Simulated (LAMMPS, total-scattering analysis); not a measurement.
# Mo27V51Cr22: a series in pressure

Each member is made by classical molecular dynamics (LAMMPS) with the 2NN MEAM potential (Wang, Kwon, Kim and Lee, npj Comput. Mater. 9, 60 (2023)), with about 600 atoms, cooled at 200 K/ps (100 K/ps at least while the volume is held), and sampled at 2770 K. Composition: Mo 27.0, V 51.0, Cr 22.0 atom %.

S(Q) is the Faber–Ziman total, Σ ci cj fi fj (Sij − 1)/⟨f⟩² + 1. Below 4 Å⁻¹ the partials are summed on each cell's reciprocal vectors and folded with a narrow Gaussian, which lowers sharp peaks; above it they are tapered transforms of g(r). X-rays take neutral-atom form factors, neutrons coherent lengths (Mo 6.715, V -0.443, Cr 3.635 fm). G(r) = 4πrρ₀[g(r) − 1] carries the resolution of a Lorch-windowed transform up to 20 Å⁻¹. The patterns are simulated, not measured. The potential was fitted to solid alloys and has no magnetism.

| pressure (GPa) | state | density (g/cm³) | first clear X-ray maximum (Å⁻¹) | its height (X-ray) | first clear neutron maximum (Å⁻¹) | its height (neutron) | V–V (Å) | V around V | V–Cr (Å) |
| --- | --- | --- | --- | --- | --- | --- | --- | --- | --- |
| 0 | liquid | 6.602 | 2.82 | 2.38 | 2.81 | 2.76 | 2.61 | 6.41 | 2.54 |
| 10 | liquid | 7.174 | 2.87 | 2.58 | 2.83 | 2.99 | 2.44 | 6.57 | 2.50 |
| 25 | liquid | 7.769 | 2.93 | 2.72 | 2.92 | 3.17 | 2.47 | 6.09 | 2.45 |

The neutron S(Q):

```tsv
Q (Å⁻¹)	0	10	25
0.8	0.01	-0.06	-0.25
1.1	0.08	0.03	-0.09
1.4	0.03	0.03	0.09
1.7	-0.06	-0.08	0.05
2.0	0.07	0.01	0.02
2.3	0.49	0.30	0.25
2.6	1.96	1.65	1.21
2.9	2.55	2.90	3.16
3.2	1.19	1.28	1.65
3.5	0.61	0.54	0.56
3.8	0.46	0.44	0.39
4.1	0.61	0.50	0.50
4.4	0.88	0.80	0.70
4.7	1.18	1.17	1.09
5.0	1.29	1.34	1.32
5.3	1.19	1.25	1.30
5.6	1.06	1.09	1.16
5.9	0.93	0.94	0.98
6.2	0.84	0.83	0.84
6.5	0.88	0.84	0.80
6.8	0.97	0.93	0.89
7.1	1.05	1.04	1.01
7.4	1.07	1.10	1.09
7.7	1.06	1.07	1.11
8.0	1.03	1.04	1.07
```

The density rises by 18 % over the series, and the first clear X-ray maximum moves from 2.82 to 2.93 Å⁻¹. The V–V distance goes from 2.61 to 2.47 Å: it shortens under load.

**Question.** One more member gave density (g/cm³) 6.804, first clear X-ray maximum (Å⁻¹) 2.83, its height (X-ray) 2.43, first clear neutron maximum (Å⁻¹) 2.82, its height (neutron) 2.77, V–V (Å) 2.62, V around V 6.46, V–Cr (Å) 2.51. What is its pressure (GPa)?

The steadiest measure along the series is density (g/cm³): 6.602 at 0, 7.174 at 10, 7.769 at 25. The value 6.804 interpolates to 3.5; the member was 3.

Wall times in the study that this comes from, which may hold more runs than are used here (LAMMPS, V51Cr22Mo27, 600 atoms), all on 1 thread of Arm Neoverse V1, shared host:

| run | wall time |
| --- | --- |
| dynamics of 14445 steps in all | 2.4 min |
| dynamics of 14467 steps in all | 2.5 min |
| dynamics of 14452 steps in all | 2.6 min |
| dynamics of 14449 steps in all | 2.8 min |

[Logs are printed without paths, hosts, clocks, repeated set-up lines and the standing remarks that a program may print on its own settings, such as how far it seeks lower states.]
